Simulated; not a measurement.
**In (I4/mmm, 1 atom in the cell): the cell at rest**

Wanted: the relaxed cell of In (I4/mmm, 1 atom in the cell).

Main program and level: unnamed code; DFT PBEsol, scalar-relativistic, plane waves, PAW; PAW set soft_1.

### Step 1. The structure

It takes space group I4/mmm (No. 139, tetragonal). The conventional cell has a = 3.251 Å, b = 3.251 Å, c = 4.947 Å, α = 90.00°, β = 90.00°, γ = 90.00°. In has 12 In at 3.25 to 3.38 Å nearest.

Coordinates:

```cif
data_structure
_symmetry_space_group_name_H-M 'P 1'
_symmetry_Int_Tables_number 1
_cell_length_a 3.3769
_cell_length_b 3.3769
_cell_length_c 3.3769
_cell_angle_alpha 122.453
_cell_angle_beta 122.453
_cell_angle_gamma 85.801
_cell_volume 26.14
loop_
_atom_site_label
_atom_site_type_symbol
_atom_site_fract_x
_atom_site_fract_y
_atom_site_fract_z
_atom_site_occupancy
In1 In 0.00000 0.00000 0.00000 1
```

### Step 2. Probe on a coarse mesh

First a cheap look: the gap decides the mesh and the occupations, the pressure tells how far the cell has to move.

Contents of input.yaml:

```yaml
crystal:
  lattice:
    - [-1.62547, 1.62547, 2.4737]
    - [1.62547, -1.62547, 2.4737]
    - [1.62547, 1.62547, -2.4737]
  atoms:
    - { symbol: In, position: [0.0, 0.0, 0.0] }
kpoints:
  mp_grid: { grid: [8, 8, 8] }
hamiltonian:
  xc: pbesol
  pseudopotentials: { kind: paw, paw: { folder: soft_1 }, xc_functional: pbe }
scf:
  occupations: { method: gaussian, width: 0.1 }
output:
  forces: true
  stress: true
  eigenvalues: true
```

Started as:

```console
dft run input.yaml --threads 4 --pin off --max-ram 10240MiB --backend cpu --events-out ev --progress --plain --runs-dir out
```

Numbers of over 12 decimals in the logs are rounded to 6 here.

Output:

```text
Engine: dft, aarch64-unknown-linux-gnu
Pseudopotentials: kind: paw
Pseudopotential: In, paw, valence charge 13, recommended cutoff 420 eV (normal), soft_1/In.paw
Functional definition: PBEsol
  exchange = pbesol_x
  correlation = pbesol_c
Crystal: 1 atoms, lattice volume = 26.144 Å³
[...]
--- Band table (eV; the first three rows and the last of 59) ---
  k-point 0: bands = [... 3 lower, -4.2649, -4.1635, 0.6045, 20.6937, 20.6937, 20.8665, 21.7411, 24.1213]
  k-point 1: bands = [... 3 lower, -4.2544, -4.1862, 1.0849, 18.5658, 18.7764, 19.2797, 20.2791, 24.0380]
  k-point 2: bands = [... 3 lower, -4.2082, -4.1554, 2.5454, 16.0052, 16.3091, 16.6809, 18.7383, 19.3921]
  k-point 58: bands = [... 3 lower, -4.0253, -4.0253, 7.2262, 7.4869, 14.8863, 14.8863, 18.3555, 18.3717]
[key lines of the parts left out:]
SCF converged after 6 iterations
Free energy (F): -5525.463136 eV
Fermi energy:    10.228076 eV
P = ⅓ Tr σ = -1.1196 GPa (-11.196 kbar)
```

Wall time 0.44 s (4 threads of Arm Neoverse V1, shared host); peak memory 0.25 GiB.

Numbers from this step:

```
pressure          : -1.120 GPa
volume per atom   : 26.14 Å³
gap on the k-mesh : 0 eV
```

The coarse mesh shows no gap and a pressure of -1.1 GPa.

### Step 3. Relaxation

Harmonic phonons are second derivatives at a point where the forces vanish, and they are wanted at zero stress, so atoms and cell are relaxed first.

input.yaml, the sections that differ from step 2:

```yaml
kpoints:
  mp_grid: { grid: [18, 18, 18] }
output:
  forces: true
  stress: true
  eigenvalues: true
  write_density: true
  write_potential: true
  elf: true
  volumetric_format: npy
relax:
  adjacent_minimum: "off"
  f_tol: 0.005
  max_steps: 80
  cell: { stress_tol: 0.05 }
# crystal, hamiltonian, scf: as in step 2
```

Output:

```text
[...]
Crystal: 1 atoms, lattice volume = 26.144 Å³
Basis set: ecut = 420 eV, 533 PW (Γ), exchange–correlation on 48×48×48 points (8 copies of the dense FFT grid, shifted against one another)
Bands: 11, of which v1, the nominal top of the filled ones, is band 7 counted from 1 (6 counted from 0)
Symmetry: 16 space group operations
[...]
k-points: 480 of 5832
[...]
SCF iter   1: F=—  HF=-5525.506098 eV  |F-HF|=—  |Δ(HF+E_count)|=         —  Δρ=1.55e-2  dr2=8.89e-2  ethr=3.10e-3  ⟨swp⟩=5.6  Hψ=33810  notcnv=0
[...]
SCF iter   6: F=-5525.468534 eV  HF=-5525.468534 eV  |F-HF|=1.58e-10  |Δ(HF+E_count)|=   7.31e-9  Δρ=8.47e-7  dr2=1.25e-10  ethr=4.83e-11  ⟨swp⟩=4.1  Hψ=22472  notcnv=0
SCF 1 converged in 6 iterations: F = -5525.468534 eV  dr2 = 1.25e-10
[...]
relax step   1: F+E_penalty+E_count = -5525.46853402 eV  Δ(F+E_penalty+E_count) = +0.000e0 eV  max|allowed force component| = 0.000e0 eV/Å  Δτ_max = 0.0000 Å  P = -0.962 GPa  Ω = 26.144 Å³  (6 SCF iters, dr2 threshold 1.00e-7 eV, accepted)
Crystal: 1 atoms, lattice volume = 25.601 Å³
Basis set: ecut = 420 eV, 517 PW (Γ), exchange–correlation on 48×48×48 points (8 copies of the dense FFT grid, shifted against one another)
[...]
iter 1 solved again at ethr=5.04e-7 eV; its pass at ethr=3.10e-3 eV (dr2=6.56e-5 eV) is discarded
[...]
SCF iter   4: F=-5525.470527 eV  HF=-5525.470527 eV  |F-HF|=4.06e-10  |Δ(HF+E_count)|=   1.43e-7  Δρ=2.84e-6  dr2=1.55e-9  ethr=7.69e-10  ⟨swp⟩=8.6  Hψ=34174  notcnv=0
SCF 2 converged in 4 iterations: F = -5525.470527 eV  dr2 = 1.55e-9
[...]
relax step   2: F+E_penalty+E_count = -5525.47052729 eV  Δ(F+E_penalty+E_count) = -1.993e-3 eV  max|allowed force component| = 0.000e0 eV/Å  Δτ_max = 0.0000 Å  P = -0.118 GPa  Ω = 25.601 Å³  energy of the carried Pulay correction = +7.297e-5 eV  (4 SCF iters, dr2 threshold 1.00e-7 eV, accepted)
Crystal: 1 atoms, lattice volume = 25.492 Å³
[...]
SCF iter   3: F=-5525.470789 eV  HF=-5525.470789 eV  |F-HF|=3.24e-10  |Δ(HF+E_count)|=   1.28e-7  Δρ=1.92e-5  dr2=6.92e-8  ethr=7.69e-10  ⟨swp⟩=7.0  Hψ=29409  notcnv=0
SCF 3 converged in 3 iterations: F = -5525.470789 eV  dr2 = 6.92e-8
relax step   3: F+E_penalty+E_count = -5525.47078868 eV  Δ(F+E_penalty+E_count) = -2.614e-4 eV  max|allowed force component| = 0.000e0 eV/Å  Δτ_max = 0.0000 Å  P = +0.046 GPa  Ω = 25.492 Å³  energy of the carried Pulay correction = +8.775e-5 eV  (3 SCF iters, dr2 threshold 1.00e-7 eV, accepted)
[...]
relax step   4: F+E_penalty+E_count = -5525.46041649 eV  Δ(F+E_penalty+E_count) = +1.037e-2 eV  max|allowed force component| = 0.000e0 eV/Å  Δτ_max = 0.0000 Å  P = +2.266 GPa  Ω = 24.490 Å³  energy of the carried Pulay correction = +2.278e-4 eV  (5 SCF iters, dr2 threshold 1.00e-7 eV, rejected (line search))
[...]
relax step   5: F+E_penalty+E_count = -5525.47121741 eV  Δ(F+E_penalty+E_count) = -4.287e-4 eV  max|allowed force component| = 0.000e0 eV/Å  Δτ_max = 0.0000 Å  P = +0.141 GPa  Ω = 25.424 Å³  energy of the carried Pulay correction = +9.668e-5 eV  (6 SCF iters, accepted)
[...]
relax step   6: F+E_penalty+E_count = -5525.47131314 eV  Δ(F+E_penalty+E_count) = -9.573e-5 eV  max|allowed force component| = 0.000e0 eV/Å  Δτ_max = 0.0000 Å  P = +0.002 GPa  Ω = 25.518 Å³  energy of the carried Pulay correction = +8.302e-5 eV  (3 SCF iters, dr2 threshold 1.00e-7 eV, accepted)
[...]
relax step   7: F+E_penalty+E_count = -5525.47145959 eV  Δ(F+E_penalty+E_count) = -1.464e-4 eV  max|allowed force component| = 0.000e0 eV/Å  Δτ_max = 0.0000 Å  P = +0.001 GPa  Ω = 25.508 Å³  energy of the carried Pulay correction = +8.463e-5 eV  (3 SCF iters, dr2 threshold 1.00e-7 eV, accepted)
[...]
relax step   8: F+E_penalty+E_count = -5525.47147059 eV  Δ(F+E_penalty+E_count) = -1.100e-5 eV  max|allowed force component| = 0.000e0 eV/Å  Δτ_max = 0.0000 Å  P = +0.003 GPa  Ω = 25.504 Å³  energy of the carried Pulay correction = +8.520e-5 eV  (3 SCF iters, dr2 threshold 8.27e-9 eV, accepted)
[...]
SCF iter   5: F=-5525.471390 eV  HF=-5525.471390 eV  |F-HF|=2.73e-12  |Δ(HF+E_count)|=  9.09e-12  Δρ=1.31e-8  dr2=2.35e-14  ethr=1.00e-12  ⟨swp⟩=5.0  Hψ=17454  notcnv=0
SCF 9 converged in 5 iterations: F = -5525.471390 eV  dr2 = 2.35e-14
relax step   9: F+E_penalty+E_count = -5525.47138963 eV  Δ(F+E_penalty+E_count) = +8.096e-5 eV  max|allowed force component| = 0.000e0 eV/Å  Δτ_max = 0.0000 Å  P = +0.001 GPa  Ω = 25.504 Å³  stress off target by 1.01e-2 GPa  SCF on the basis re-selected at this cell (its energy is not comparable with the rows above)  (5 SCF iters)
basis re-selected at this cell: Δ(F+E_penalty+E_count) = +8.096e-5 eV, ΔP = -0.002 GPa vs the last step (what re-selecting the basis moved, of the pressure what is left beyond the Pulay correction that the steps carried, after the strain that the cell walked since its last selection, with what the two solves' SCF thresholds leave and, on support functions, any second-order correction that the steps lacked; it is no measure of the basis error at this ecutwfc). This SCF's stress stands 1.01e-2 GPa from its target on what of the cell is left free (relax.cell.stress_tol is 5.00e-2 GPa) and its largest allowed force component is 0.00e0 eV/Å (relax.f_tol is 5.00e-3 eV/Å): [rest of the remark cut]
SCF converged after 5 iterations
Free energy (F): -5525.471390 eV
[...]
Internal energy: -5525.469501 eV  (E = F + TS)
E sigma→0 (E₀):  -5525.470445 eV
Entropy (-TS):   -0.001889 eV (-1.889 meV/atom)
Fermi energy:    10.525720 eV
[...]
--- Stress (GPa, compression-positive) ---
       -0.004180      -0.000000       0.000000
       -0.000000      -0.004180       0.000000
       -0.000000       0.000000       0.010066
  P = ⅓ Tr σ = 0.0006 GPa (0.006 kbar)
--- Band table (eV; the first three rows and the last of 480) ---
  k-point 0: bands = [... 3 lower, -3.9557, -3.8016, 0.7838, 21.2745, 21.2745, 21.4990, 22.1986, 24.7104]
  k-point 1: bands = [... 3 lower, -3.9508, -3.8086, 0.8818, 20.6144, 20.8474, 20.8985, 21.7450, 25.2543]
  k-point 2: bands = [... 3 lower, -3.9392, -3.8279, 1.1775, 19.3688, 19.6351, 20.0581, 20.9236, 25.5443]
  k-point 479: bands = [... 3 lower, -3.6803, -3.6803, 7.2938, 7.5931, 15.5802, 15.5802, 19.0789, 19.1819]
--- Relaxed structure (8 steps of the walk, 7 accepted, 1 SCFs on fresh bases) ---
  F+E_penalty+E_count = -5525.47138963 eV   max|allowed force component| = 0.000e0 eV/Å   (the final SCF, on the basis selected at the relaxed cell)
  cell:  # Å, volume = 25.5045 Å³
    - [-1.597441, 1.597441, 2.498659]
    - [1.597441, -1.597441, 2.498659]
    - [1.597441, 1.597441, -2.498659]
  atoms:
    - { symbol: In, position: [0.0, 0.0, 0.0] }
```

The job ended after 20 s (4 threads; peak memory 0.43 GiB; 77 s of CPU time).

The steps of the relaxation:

| step | energy less that of the first step (eV) | largest force component (eV/Å) | pressure (GPa) | volume (Å³) |
| --- | --- | --- | --- | --- |
| 1 | 0.0000 | 0.0000 | -0.96 | 26.14 |
| 2 | -0.0020 | 0.0000 | -0.12 | 25.60 |
| 3 | -0.0023 | 0.0000 | 0.05 | 25.49 |
| 4 | 0.0081 | 0.0000 | 2.27 | 24.49 |
| 5 | -0.0027 | 0.0000 | 0.14 | 25.42 |
| 6 | -0.0028 | 0.0000 | 0.00 | 25.52 |
| 7 | -0.0029 | 0.0000 | 0.00 | 25.51 |
| 8 | -0.0029 | 0.0000 | 0.00 | 25.50 |
| 9* | -0.0029 | 0.0000 | 0.00 | 25.50 |

Relaxation steps marked * repeat the geometry before them on a plane-wave basis chosen anew for their cell, so energy and pressure can jump there. Relaxation step 4 was tried and not accepted.

| conventional cell, symmetrised | before | after | change |
| --- | --- | --- | --- |
| a (Å) | 3.251 | 3.195 | -1.7 % |
| b (Å) | 3.251 | 3.195 | -1.7 % |
| c (Å) | 4.947 | 4.997 | +1.0 % |
| volume (Å³/atom) | 26.14 | 25.50 | -2.4 % |

Final coordinates:

```
In
1.0
    -1.59744    1.59744    2.49866
     1.59744   -1.59744    2.49866
     1.59744    1.59744   -2.49866
In
1
Direct
  0.00000 0.00000 0.00000
```

This step gave:

```
pressure        : 5.69e-4 GPa
volume per atom : 25.50 Å³
```

ELF in the ac plane of the conventional cell at fractional y = 0.000, with atoms of In within 0.2 Å of it. It is the smooth field of the valence electrons, not physical close to the nuclei.

Ten even steps from '_' (0.01) to '@' (0.31), each cell a mean:
```
____--##%%%%@@@@@@%%%%**::__
..::++%%%%%%@@@@@@%%%%##==::
****%%%%%%%%@@@@@@%%%%%%##**
%%%%%%%%%%%%%%%%%%%%%%%%%%%%
######%%%%%%%%%%%%%%%%%%####
##########%%%%%%%%##########
******####%%%%%%%%%%##******
====++**##%%@@@@@@%%##**++==
--==++**%%@@@@@@@@%%##**====
----++**%%@@@@@@@@@@%%**==--
----++**%%@@@@@@@@@@%%**==--
--==++**%%@@@@@@@@@@##**==--
====++**##%%@@@@@@%%##**++==
++++****##%%%%%%%%%%##****++
##########%%%%%%%%##########
######%%%%%%%%%%%%%%%%%%####
%%%%%%%%%%%%%%%%%%%%%%%%%%%%
####%%%%%%%%@@@@@@%%%%%%%%##
--==**%%%%%%@@@@@@%%%%%%++--
____--##%%%%@@@@@@%%%%**::__
____::##%%%%@@@@@@%%%%++..__
```
Columns run along a (3.2 Å), rows up along c (5.0 Å), edges of the conventional cell, whose origin can differ from the input's. Atoms in or near the plane, at fractional coordinates: In at (0.00, 0.00).

Valence density in the ac plane of the conventional cell at fractional y = 0.000, with atoms of In within 0.2 Å of it. It is the smooth field of the valence electrons, not physical close to the nuclei.

Values in e/Å³, 21 rows by 14 columns, each cell a mean:
```
 9  7  4  2  1  0  0  0  0  0  1  2  5  8
 6  5  3  1  0  0  0  0  0  0  1  2  4  5
 3  2  1  1  0  0  0  0  0  0  0  1  1  2
 1  1  0  0  0  0  0  0  0  0  0  0  0  1
 0  0  0  0  0  0  0  0  0  0  0  0  0  0
 0  0  0  0  0  0  0  0  0  0  0  0  0  0
 0  0  0  0  0  0  0  0  0  0  0  0  0  0
 0  0  0  0  0  0  0  0  0  0  0  0  0  0
 0  0  0  0  0  0  0  0  0  0  0  0  0  0
 0  0  0  0  0  0  0  0  0  0  0  0  0  0
 0  0  0  0  0  0  0  0  0  0  0  0  0  0
 0  0  0  0  0  0  0  0  0  0  0  0  0  0
 0  0  0  0  0  0  0  0  0  0  0  0  0  0
 0  0  0  0  0  0  0  0  0  0  0  0  0  0
 0  0  0  0  0  0  0  0  0  0  0  0  0  0
 0  0  0  0  0  0  0  0  0  0  0  0  0  0
 1  0  0  0  0  0  0  0  0  0  0  0  0  1
 2  2  1  0  0  0  0  0  0  0  0  1  1  2
 5  4  2  1  0  0  0  0  0  0  0  1  3  4
 8  7  4  2  1  0  0  0  0  0  1  2  5  7
10  8  5  2  1  0  0  0  0  0  1  3  6  9
```
Columns run along a (3.2 Å), rows up along c (5.0 Å), edges of the conventional cell, whose origin can differ from the input's. Atoms in or near the plane, at fractional coordinates: In at (0.00, 0.00).

Electrostatic potential energy in the ac plane of the conventional cell at fractional y = 0.000, with atoms of In within 0.2 Å of it. With pseudopotentials it is smooth inside the atoms' cores, unlike the true potential.

Ten even steps from '0' (-28 eV) to '9' (13 eV), each cell a mean:
```
00025899874100
00136899985200
11357999987521
45678999998764
78899999999887
99999999999999
99999999999999
99999999999999
99999999999999
99999999999999
99999999999999
99999999999999
99999999999999
99999999999999
99999999999999
88899999999988
56789999998866
22468999987532
00147899986310
00025899974100
00015899873100
```
Columns run along a (3.2 Å; values clipped at the 3rd and 97th percentile), rows up along c (5.0 Å), edges of the conventional cell, whose origin can differ from the input's. Atoms in or near the plane, at fractional coordinates: In at (0.00, 0.00).

In this step the volume went from 26.14 to 25.50 Å³/atom.

### Step 4. Tight relaxation

Phonons need a cell at rest on their own settings, so the relaxation is repeated with tight tolerances on forces and stress, using the mesh and the filling of the phonon run that follows.

Contents of input.yaml:

```yaml
crystal:
  lattice:
    - [-1.5974409827, 1.5974409827, 2.4986586601]
    - [1.5974409827, -1.5974409827, 2.4986586601]
    - [1.5974409827, 1.5974409827, -2.4986586601]
  atoms:
    - { symbol: In, position: [0.0, 0.0, 0.0] }
kpoints:
  mp_grid: { grid: [20, 20, 20] }
hamiltonian:
  xc: pbesol
  pseudopotentials: { kind: paw, paw: { folder: soft_1 }, xc_functional: pbe }
scf:
  occupations: { method: methfessel_paxton, width: 0.2 }
output:
  forces: true
  stress: true
  eigenvalues: true
relax:
  adjacent_minimum: "off"
  f_tol: 0.001
  max_steps: 60
  cell: { stress_tol: 0.01 }
```

Output:

```text
[...]
Crystal: 1 atoms, lattice volume = 25.504 Å³
Basis set: ecut = 420 eV, 501 PW (Γ), exchange–correlation on 48×48×48 points (8 copies of the dense FFT grid, shifted against one another)
Bands: 11, of which v1, the nominal top of the filled ones, is band 7 counted from 1 (6 counted from 0)
[... 1 set-up line as in the run before ...]
[...]
k-points: 641 of 8000
[...]
k-point 640: bands = [... 3 lower, -3.7157, -3.7157, 6.9981, 7.4488, 15.7794, 15.7794, 19.2491, 19.4119]
--- Relaxed structure (9 steps of the walk, 8 accepted, 1 SCFs on fresh bases) ---
[...]
cell:  # Å, volume = 25.5591 Å³
    - [-1.586197, 1.586197, 2.539635]
    - [1.586197, -1.586197, 2.539635]
    - [1.586197, 1.586197, -2.539635]
  atoms:
    - { symbol: In, position: [0.0, 0.0, 0.0] }
[key lines of the parts left out:]
SCF converged after 5 iterations
Free energy (F): -5525.469130 eV
Fermi energy:    10.494071 eV
P = ⅓ Tr σ = 0.0013 GPa (0.013 kbar)
```

Run time: 27 s. Hardware: 4 threads; peak memory 0.46 GiB; 1.8 min of CPU time.

Step by step:

| step | energy less that of the first step (eV) | largest force component (eV/Å) | pressure (GPa) | volume (Å³) |
| --- | --- | --- | --- | --- |
| 1 | 0.0000 | 0.0000 | 0.13 | 25.50 |
| 2 | 0.0000 | 0.0000 | 0.01 | 25.57 |
| 3 | 0.0000 | 0.0000 | 0.00 | 25.58 |
| 4 | 0.0000 | 0.0000 | -0.01 | 25.58 |
| 5 | 0.0000 | 0.0000 | -0.01 | 25.58 |
| 6 | -0.0001 | 0.0000 | -0.01 | 25.57 |
| 7 | -0.0002 | 0.0000 | 0.01 | 25.55 |
| 8 | -0.0002 | 0.0000 | 0.00 | 25.56 |
| 9 | -0.0002 | 0.0000 | 0.00 | 25.56 |
| 10* | -0.0002 | 0.0000 | 0.00 | 25.56 |

Relaxation steps marked * repeat the geometry before them on a plane-wave basis chosen anew for their cell, so energy and pressure can jump there. Relaxation step 8 was tried and not accepted.

| conventional cell, symmetrised | before | after | change |
| --- | --- | --- | --- |
| a (Å) | 3.195 | 3.172 | -0.7 % |
| b (Å) | 3.195 | 3.172 | -0.7 % |
| c (Å) | 4.997 | 5.079 | +1.6 % |
| volume (Å³/atom) | 25.50 | 25.56 | +0.2 % |

The relaxed structure:

```xyz
1
Lattice="-1.5862 1.5862 2.5396 1.5862 -1.5862 2.5396 1.5862 1.5862 -2.5396" Properties=species:S:1:pos:R:3 pbc="T T T"
In    0.0000    0.0000    0.0000
```

Numbers from this step:

```yaml
pressure: 0.001255 GPa
volume_per_atom: 25.56 Å³
```

The forces vanish by symmetry and the pressure is 0.001 GPa, within the tolerances set. The cell now holds 25.56 Å³/atom.

### Step 5. Outcome

```yaml
space_group_after_relaxation_within_0p01_a: I4/mmm
lattice_constant_a: 3.172 Å
lattice_constant_b: 3.172 Å
lattice_constant_c: 5.079 Å
volume_per_atom: 25.6 Å³
```

The forces vanish by symmetry and the pressure is 0.001 GPa, within the tolerances set. The cell now holds 25.56 Å³/atom. The relaxation keeps the symmetry of its start, so it says nothing on stability against lower symmetry. The PAW files were made for PBE and serve the other functionals too.

[Logs are printed without paths, hosts, clocks, repeated set-up lines and the standing remarks that a program may print on its own settings, such as how far it seeks lower states.]

[Hosts, paths, dates, database ids (printed as entryN), source tags and the programs' standing remarks are cut or masked in the printed files.]
